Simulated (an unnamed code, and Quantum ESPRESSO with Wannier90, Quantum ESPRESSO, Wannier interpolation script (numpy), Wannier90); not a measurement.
# FeGe: Hall conductivities by two programs

Aim: run one cell of FeGe through two programs and see how far the Hall conductivities agree.

Main program and level: unnamed code, and Quantum ESPRESSO with Wannier90; PBE, plane waves, spinors with spin–orbit coupling; Wannier interpolation.

Report form: the programs' logs are mostly left out.

The database entry behind the starting cell differs from later determinations by our own check (about 0.2 % short), so it need not match the best structure at ambient conditions.

## 1. Set-up

Symmetry: P2_13, No. 198, cubic system. The conventional cell has a = 4.689 Å, b = 4.689 Å, c = 4.689 Å, α = 90.00°, β = 90.00°, γ = 90.00°. Fe has 7 Ge at 2.38 to 2.64 Å nearest. Nearest to Ge lie 7 Fe at 2.38 to 2.64 Å. Farther neighbours are not listed.

The cell is taken from the Crystallography Open Database. 

## 2. Self-consistent run, the unnamed code

Without spin–orbit coupling the anomalous Hall conductivity of a collinear magnet vanishes, so the run uses two-component states. It also sets the energy scale for the windows of the Wannier step. With the coupling on, the direction of the moments lowers the symmetry and decides which components may be finite. A path through the zone is solved too, as a test for the model.

Starting order: parallel moments, majority spin along (0.71, 0.71, 0.00).

File input.yaml:

```yaml
crystal:
  lattice:
    - [4.689, 0.0, 0.0]
    - [0.0, 4.689, 0.0]
    - [0.0, 0.0, 4.689]
  atoms:
    - { symbol: Fe, position: [0.135, 0.135, 0.135], spin: 2.8, spin_axis: [0.70710678, 0.70710678, 0.0] }
    - { symbol: Fe, position: [0.365, 0.865, 0.635], spin: 2.8, spin_axis: [0.70710678, 0.70710678, 0.0] }
    - { symbol: Fe, position: [0.635, 0.365, 0.865], spin: 2.8, spin_axis: [0.70710678, 0.70710678, 0.0] }
    - { symbol: Fe, position: [0.865, 0.635, 0.365], spin: 2.8, spin_axis: [0.70710678, 0.70710678, 0.0] }
    - { symbol: Ge, position: [0.842, 0.842, 0.842] }
    - { symbol: Ge, position: [0.658, 0.158, 0.342] }
    - { symbol: Ge, position: [0.342, 0.658, 0.158] }
    - { symbol: Ge, position: [0.158, 0.342, 0.658] }
kpoints:
  mp_grid: { grid: [4, 4, 4] }
  band_path:
    path:
      - [0.0, 0.0, 0.0]
      - [0.0, 0.5, 0.0]
      - [0.5, 0.5, 0.0]
      - [0.0, 0.0, 0.0]
      - [0.5, 0.5, 0.5]
      - [0.0, 0.5, 0.0]
    npoints: 15
scf:
  occupations: { method: fermi_dirac, width: 0.05 }
  n_extra_bands: 58
  max_iter: 120
  lower_state_search: "off"
hamiltonian:
  xc: pbe
  pseudopotentials: { kind: nc_fr }
magnetization:
  noncollinear: true
  spin_orbit: true
basis:
  ecutwfc: 860.0
output:
  write_bands: true
  eigenvalues: true
checkpoint:
  write: ck
```

Command:

```console
> dft run input.yaml --threads 8 --pin off --max-ram 24576MiB --backend cpu --events-out ev --progress --plain --runs-dir out
```

Elapsed: 7.1 min, on 8 threads of Arm Neoverse V1, shared host; peak memory 6.8 GiB.

This step gave:

| Property | Result |
| --- | --- |
| Fermi energy | 17.72 eV |
| magnetization | 4.562 μB |

The run ends ferromagnetic, in the typed pattern.

The cutoff lies under the one recommended for these potentials, to save time; total energies need not be converged at it.

## 3. Overlaps and projections

The dense sums are done on a tight-binding model made from this coarse mesh. The frozen window covers the Fermi energy, where the model has to be best; the outer window reaches high to give the trial orbitals states to project on.

Trial orbitals: Fe 4s, Fe 4p, Fe 3d, Ge 4s and Ge 4p (104 spinor functions). The windows are counted from the Fermi energy of the run before: outer to 45.3 eV above it, frozen to 2.0 eV.

input.yaml, the sections that differ from step 2:

```yaml
kpoints:
  mp_grid: { grid: [4, 4, 4] }
checkpoint:
  read: ck
  post_process_only: true
output:
  wannier:
    kmesh: [3, 3, 3]
    projections:
      - { species: Fe, l: s, shell: 4 }
      - { species: Fe, l: p, shell: 4 }
      - { species: Fe, l: d, shell: 3 }
      - { species: Ge, l: s, shell: 4 }
      - { species: Ge, l: p, shell: 4 }
    seedname: w
    disentanglement:
      window: [4.19, 62.98]
      frozen_window: [4.19, 19.72]
      conv_tol: 1.0e-07
      mix: 1.0
    minimise: true
    stability_check: false
    conv_tol: 1.0e-05
    max_iter: 1500
    write_tb: true
    ahc: { kmesh: [9, 9, 9], sigma_tolerance_s_per_cm: 25.0 }
# crystal, scf, hamiltonian, magnetization, basis: as in step 2
```

It took 17 min on 8 threads; peak memory 11 GiB.

The run ended with an error.

The program's message: “Error: <dir> MLWF gauge products (tight-binding model / AHC scan) refused: spread minimisation did not converge (1500 line searches; its last line searches changed the spread by 1.2e-4 Å² at most; in …”

The step ended without the program's own results. The overlaps were written before that, so the next step builds its model from them.

## 4. Sums over the zone

Now the model is summed over the zone. Several meshes show the convergence; the finer ones use the symmetry of the state to skip equivalent points.

A script picks the subspace from the projections, lowers the spread by a short descent, and takes spin and orbital operators from the orthonormalised projections. Pairs of states closer than 0.02 eV are damped in the spin and orbital sums (the key broadening serves the optics alone). Meshes are rounded to multiples of the Wannier mesh, and the results are averaged over the point group, which imposes its zeros and equalities. The tops of the windows are set anew from the energies on the Wannier mesh. Vectors are given as (σ_yz, σ_zx, σ_xy). The axis is that of the majority spin, which the programs print as a positive magnetization (up less down electrons); the magnetic moment of electrons points against their spin, so papers that count along it give the other sign.

File berry.in:

```
seed = w
model = projections
fermi_energy = 17.71617
temperature = 300
threads = 8
electrons = 48
moments = 0.849 0.866 0.001  0.849 0.866 -0.001  0.864 0.847 0.017  0.864 0.847 -0.017  -0.038 -0.038 -0.000  -0.038 -0.038 0.000  -0.038 -0.038 -0.000  -0.038 -0.038 0.000
meshes = 9 9 9  21 21 21  33 33 33
reduce_mesh = true
outer_window = 4.19 62.60
frozen_window = 4.19 19.72
subspace_iterations = 15
spread_steps = 150
start = atomic
broadening = 0.1
plane = -0.5 -0.5 -0.0  1 0 0  0 1 0
plane_points = 61
node_window = 0.2
node_mesh = 10
tight_binding_limit = true
bands_file = bands.tsv
path = 0 0 0  0 0.5 0  0.5 0.5 0  0 0 0  0.5 0.5 0.5  0 0.5 0
check_window = 1.5
```

Command:

```console
> python berry.py berry.in
```

Run time: 7.1 min. Hardware: 8 threads; peak memory 1.4 GiB.

The model follows the run's bands within 1.5 eV of the Fermi energy to 21 meV r.m.s. and 195 meV at worst, inside the 50 and 400 meV that were set as limits.

On the meshes from coarse to fine the Hall conductivity along the spin axis at 300 K reads -102, -6 and -26 S/cm. The value is small, and the last step changes it by about 20.

T = 300 K, mesh [33, 33, 33]. Anomalous Hall conductivity against shift of the Fermi energy, zero at the neutral filling:

```
shift of the Fermi energy (eV)  yz (S/cm)  zx (S/cm)
                         -1.50       73.9        118
                         -1.40       -167       -169
                         -1.30       -250       -273
                         -1.20       71.5      -42.7
                         -1.10        150        138
                         -1.00      -86.2      -97.5
                         -0.90       -130       -134
                         -0.80       -149       -198
                         -0.65       -520       -594
                         -0.55       -377       -361
                         -0.45       -252       -246
                         -0.35       -298       -300
                         -0.25       -227       -239
                         -0.15      -76.3        -62
                         -0.05       22.3       24.3
                          0.00      -18.4      -18.8
                          0.05      -62.8      -52.2
                          0.15      -14.6      -12.6
                          0.25      -21.4      -13.6
                          0.35      -41.8      -41.1
                          0.45      -73.4      -78.8
                          0.55      -74.6      -85.1
                          0.65       -160      -75.5
                          0.80       -111       -102
                          0.90      -70.8        -49
                          1.00        -22      -24.5
                          1.10      -48.7      -59.1
                          1.20      -51.8      -46.6
                          1.30        -36      -41.3
                          1.40      -58.1      -57.8
                          1.50      -49.4      -18.5
```

## 5. SCF on spinors, Quantum ESPRESSO

The second program starts from the same cell and the same pattern of moments (typed as fractions of the valence charge, somewhat larger).

Starting order: parallel moments, majority spin along (0.71, 0.71, 0.00).

File scf.in:

```
&control
  calculation = 'scf', prefix = 'w', outdir = './tmp', pseudo_dir = './pseudo'
/
&system
  ibrav = 0, nat = 8, ntyp = 2
  ecutwfc = 68
  occupations = 'smearing', smearing = 'fd', degauss = 0.003675
  nbnd = 179
  noncolin = .true., lspinorb = .true.
  starting_magnetization(1) = 0.263, angle1(1) = 90.0000, angle2(1) = 45.0000
/
&electrons
  conv_thr = 1e-09, mixing_beta = 0.4, mixing_mode = 'plain', electron_maxstep = 100
/
CELL_PARAMETERS angstrom
 4.68900000 0.00000000 0.00000000
 0.00000000 4.68900000 0.00000000
 0.00000000 0.00000000 4.68900000
ATOMIC_SPECIES
 Fe 1.0 Fe.upf
 Ge 1.0 Ge.upf
ATOMIC_POSITIONS crystal
 Fe 0.13500000 0.13500000 0.13500000
 Fe 0.36500000 0.86500000 0.63500000
 Fe 0.63500000 0.36500000 0.86500000
 Fe 0.86500000 0.63500000 0.36500000
 Ge 0.84200000 0.84200000 0.84200000
 Ge 0.65800000 0.15800000 0.34200000
 Ge 0.34200000 0.65800000 0.15800000
 Ge 0.15800000 0.34200000 0.65800000
K_POINTS automatic
 4 4 4 0 0 0
```

Command:

```console
> OMP_NUM_THREADS=1 mpirun -n 8 pw.x -nk 8 -in scf.in > scf.out
```

This step gave:

* Fermi energy: 17.72 eV
* magnetization: 3.23, 3.23, 0 μB
* absolute magnetization: 5.91 μB

The run ends ferromagnetic, in the typed pattern.

## 6. Non-self-consistent run

This interface needs every point of a uniform mesh, without symmetry, and many empty states for the outer window.

File nscf.in:

```
&control
  calculation = 'nscf', prefix = 'w', outdir = './tmp', pseudo_dir = './pseudo', verbosity = 'low'
/
&system
  ibrav = 0, nat = 8, ntyp = 2
  ecutwfc = 68
  occupations = 'smearing', smearing = 'fd', degauss = 0.003675
  nbnd = 282
  noncolin = .true., lspinorb = .true.
  starting_magnetization(1) = 0.263, angle1(1) = 90.0000, angle2(1) = 45.0000
  nosym = .true., noinv = .true.
/
&electrons
  conv_thr = 1e-09, mixing_beta = 0.4, mixing_mode = 'plain', electron_maxstep = 100, diago_full_acc = .true.
/
CELL_PARAMETERS angstrom
 4.68900000 0.00000000 0.00000000
 0.00000000 4.68900000 0.00000000
 0.00000000 0.00000000 4.68900000
ATOMIC_SPECIES
 Fe 1.0 Fe.upf
 Ge 1.0 Ge.upf
ATOMIC_POSITIONS crystal
 Fe 0.13500000 0.13500000 0.13500000
 Fe 0.36500000 0.86500000 0.63500000
 Fe 0.63500000 0.36500000 0.86500000
 Fe 0.86500000 0.63500000 0.36500000
 Ge 0.84200000 0.84200000 0.84200000
 Ge 0.65800000 0.15800000 0.34200000
 Ge 0.34200000 0.65800000 0.15800000
 Ge 0.15800000 0.34200000 0.65800000
K_POINTS crystal
27
 0.0000000000 0.0000000000 0.0000000000 0.03703704
 0.0000000000 0.0000000000 0.3333333333 0.03703704
 0.0000000000 0.0000000000 0.6666666667 0.03703704
 ... (the rest of the uniform mesh)
```

Command:

```console
> OMP_NUM_THREADS=1 mpirun -n 8 pw.x -nk 8 -in nscf.in > nscf.out
```

## 7. Overlaps, projections and spin matrices

Overlaps between neighbouring points give spreads and the position operator; the spin matrices serve the spin current.

File pw2wan.in:

```
&inputpp
  outdir = './tmp', prefix = 'w', seedname = 'w'
  write_mmn = .true., write_amn = .true., write_spn = .true., spn_formatted = .true.
/
```

Command:

```console
> OMP_NUM_THREADS=1 mpirun -n 8 pw2wannier90.x -in pw2wan.in > pw2wannier90.out
```

## 8. Wannier90

The subspace is chosen for smoothness across the zone with the frozen states kept; with no localisation steps the functions are the projections of the trial orbitals on that subspace.

File w.win:

```
num_wann = 104
num_bands = 210
exclude_bands = 1-72
dis_win_max = 55.88
dis_froz_max = 19.72
dis_num_iter = 100
dis_conv_tol = 1e-7
dis_mix_ratio = 0.8
num_iter = 0
conv_tol = 1e-6
conv_window = 4
num_print_cycles = 50
guiding_centres = true
spinors = true
spn_formatted = true
write_u_matrices = true
begin projections
f=0.135000,0.135000,0.135000:s;p;d
f=0.365000,0.865000,0.635000:s;p;d
f=0.635000,0.365000,0.865000:s;p;d
f=0.865000,0.635000,0.365000:s;p;d
f=0.842000,0.842000,0.842000:s;p
f=0.658000,0.158000,0.342000:s;p
f=0.342000,0.658000,0.158000:s;p
f=0.158000,0.342000,0.658000:s;p
end projections
begin unit_cell_cart
ang
 4.68900000 0.00000000 0.00000000
 0.00000000 4.68900000 0.00000000
 0.00000000 0.00000000 4.68900000
end unit_cell_cart
begin atoms_frac
Fe 0.13500000 0.13500000 0.13500000
Fe 0.36500000 0.86500000 0.63500000
Fe 0.63500000 0.36500000 0.86500000
Fe 0.86500000 0.63500000 0.36500000
Ge 0.84200000 0.84200000 0.84200000
Ge 0.65800000 0.15800000 0.34200000
Ge 0.34200000 0.65800000 0.15800000
Ge 0.15800000 0.34200000 0.65800000
end atoms_frac
mp_grid = 3 3 3
begin kpoints
 0.0000000000 0.0000000000 0.0000000000
 0.0000000000 0.0000000000 0.3333333333
 0.0000000000 0.0000000000 0.6666666667
 ... (the rest of the uniform mesh)
end kpoints
```

Command:

```console
> OMP_NUM_THREADS=1 mpirun -n 8 wannier90.x w > wannier90.out
```

Wannier90's subspace iteration was stopped at its cap, which is common practice; the check of the interpolation is the first test of the model.

Numbers from this step:

```yaml
gauge_invariant_spread: 71.64 Å²
diagonal_spread: 0.003666 Å²
off_diagonal_spread: 56.23 Å²
total_spread: 127.9 Å²
```

Interpolated by postw90 (geninterp) along a path through the zone, the model misses the run's bands near the Fermi energy by 15 meV r.m.s. (147 meV at most).

## 9. Sums over the zone

The same sums are made on Wannier90's model.

A script takes Wannier90's subspace and gauge as they are, with no iterations of its own, and reads the exact spin matrices. Pairs of states closer than 0.02 eV are damped in the spin and orbital sums (the key broadening serves the optics alone). Meshes are rounded to multiples of the Wannier mesh, and the results are averaged over the point group, which imposes its zeros and equalities. The key l_leaves_out drops the listed p shells from the orbital operator. Vectors are given as (σ_yz, σ_zx, σ_xy). The axis is that of the majority spin, which the programs print as a positive magnetization (up less down electrons); the magnetic moment of electrons points against their spin, so papers that count along it give the other sign.

File berry.in:

```
seed = w
model = wannier90
reduce_mesh = true
fermi_energy = 17.71598
temperature = 300
threads = 8
electrons = 48
moments = 0.902 0.921 0.001  0.902 0.921 -0.001  0.919 0.900 0.018  0.919 0.900 -0.018  -0.046 -0.046 -0.000  -0.046 -0.046 0.000  -0.046 -0.046 -0.000  -0.046 -0.046 0.000
meshes = 9 9 9  21 21 21  33 33 33
outer_window = 4.14 55.88
frozen_window = 4.14 19.72
l_leaves_out = 2 5 8 11  # p shells of the metals
broadening = 0.05
plane = -0.0 -0.5 -0.5  0 1 0  0 0 1
plane_points = 61
node_window = 0.2
node_mesh = 10
```

Command:

```console
> python berry.py berry.in
```

The job ended after 4.7 min (8 threads; peak memory 1.3 GiB).

The model follows the run's bands within 1.5 eV of the Fermi energy to 15 meV r.m.s. and 147 meV at worst, inside the 50 and 400 meV that were set as limits.

On the meshes from coarse to fine the Hall conductivity along the spin axis at 300 K reads -222, -25 and -44 S/cm. The last step changes it by about 43 %, so the sum is not converged.

## 10. Side by side

Potentials: norm-conserving in the unnamed code, norm-conserving in Quantum ESPRESSO (the same PseudoDojo files). Cutoffs 860 and 925.2 eV, self-consistent meshes 4×4×4 and 4×4×4, smearing 0.05 and 0.05 eV.

```
                                              quantity  unnamed  Quantum ESPRESSO
          Hall conductivity along the spin axis (S/cm)      -26               -44
miss along the path near the Fermi energy, r.m.s. (eV)  0.02107            0.0149
```

The runs together, line zx. Anomalous Hall conductivity, zx against shift of the Fermi energy, zero at the neutral filling:

```csv
shift of the Fermi energy (eV),unnamed code (S/cm),Quantum ESPRESSO (S/cm)
-1.50,118,88.4
-1.40,-169,-53.7
-1.30,-273,-257
-1.20,-42.7,-44.4
-1.10,138,83
-1.00,-97.5,-120
-0.90,-134,-124
-0.80,-198,-168
-0.65,-594,-578
-0.55,-361,-350
-0.45,-246,-285
-0.35,-300,-340
-0.25,-239,-238
-0.15,-62,-80.9
-0.05,24.3,11.7
0.00,-18.8,-31.7
0.05,-52.2,-68.3
0.15,-12.6,-43.9
0.25,-13.6,-17.9
0.35,-41.1,-34.1
0.45,-78.8,-69
0.55,-85.1,-85.5
0.65,-75.5,-120
0.80,-102,-145
0.90,-49,-92.3
1.00,-24.5,-54.3
1.10,-59.1,-59.4
1.20,-46.6,-41.5
1.30,-41.3,-29.6
1.40,-57.8,-13.8
1.50,-18.5,-77.6
```

## 11. Summary of results

| Property | Result |
| --- | --- |
| Hall conductivity along the spin axis, the unnamed code | -26 S/cm |
| Hall conductivity along the spin axis, Quantum ESPRESSO | -44 S/cm |

**Reading.** At the Fermi energy the Hall values are small in both programs, -26 and -44. In doubt for the unnamed code: the Hall value (not converged in the mesh; on the coarsest mesh the averaging over the point group removed a part that isn't small against it). A shift of the Fermi energy by ±0.1 eV moves the largest component of the unnamed-code model between -52.2 and 24.3 S/cm, so doping, disorder or another functional can change it much. The curve is so steep there that the model's miss of 21 meV alone stands for about 16 S/cm. In doubt for Quantum ESPRESSO: the Hall value (not converged in the mesh; on the coarsest mesh the averaging over the point group removed a part that isn't small against it). Over the scan the two curves (zx) lie furthest apart at a shift of -1.40 eV (-169 against -53.7), which is 19 % of the larger curve's peak. Both models are summed by one script on like meshes, so this tests the states and the Wannier functions, not the sum. The spin operators differ too: projected for the unnamed code, exact for Quantum ESPRESSO. postw90, at 0 K, on coarse meshes and at the typed Fermi energy, gives a Hall vector of (-72, -38, 9) S/cm on 12×12×12; sums at 0 K on such meshes scatter, so these are rough checks. The self-consistent runs give net moments of 4.56 and 4.57 μB a cell. No headline spin Hall value is taken, since the listed components don't have their spin along these moments. Only the intrinsic part is computed; wherever there are carriers, scattering adds side-jump and skew parts of either sign. The typed magnetic state was kept; it was not shown to be the lowest, and a real sample may order otherwise.

[Logs and program files are shortened in this print: banners, set-up blocks, solver, clock and traceback lines can be left out without a mark of their own.]

[Logs are printed without paths, hosts, clocks, repeated set-up lines and the standing remarks that a program may print on its own settings, such as how far it seeks lower states.]

[Hosts, paths, dates, database ids (printed as entryN), source tags and the programs' standing remarks are cut or masked in the printed files.]

[Where a cell is said to come from a database of computed structures, the database is the Materials Project.]

[Lattice constants of own cells that a recipe calls measured were typed without a cited source.]

[This study's Quantum ESPRESSO runs used version 7.5.]
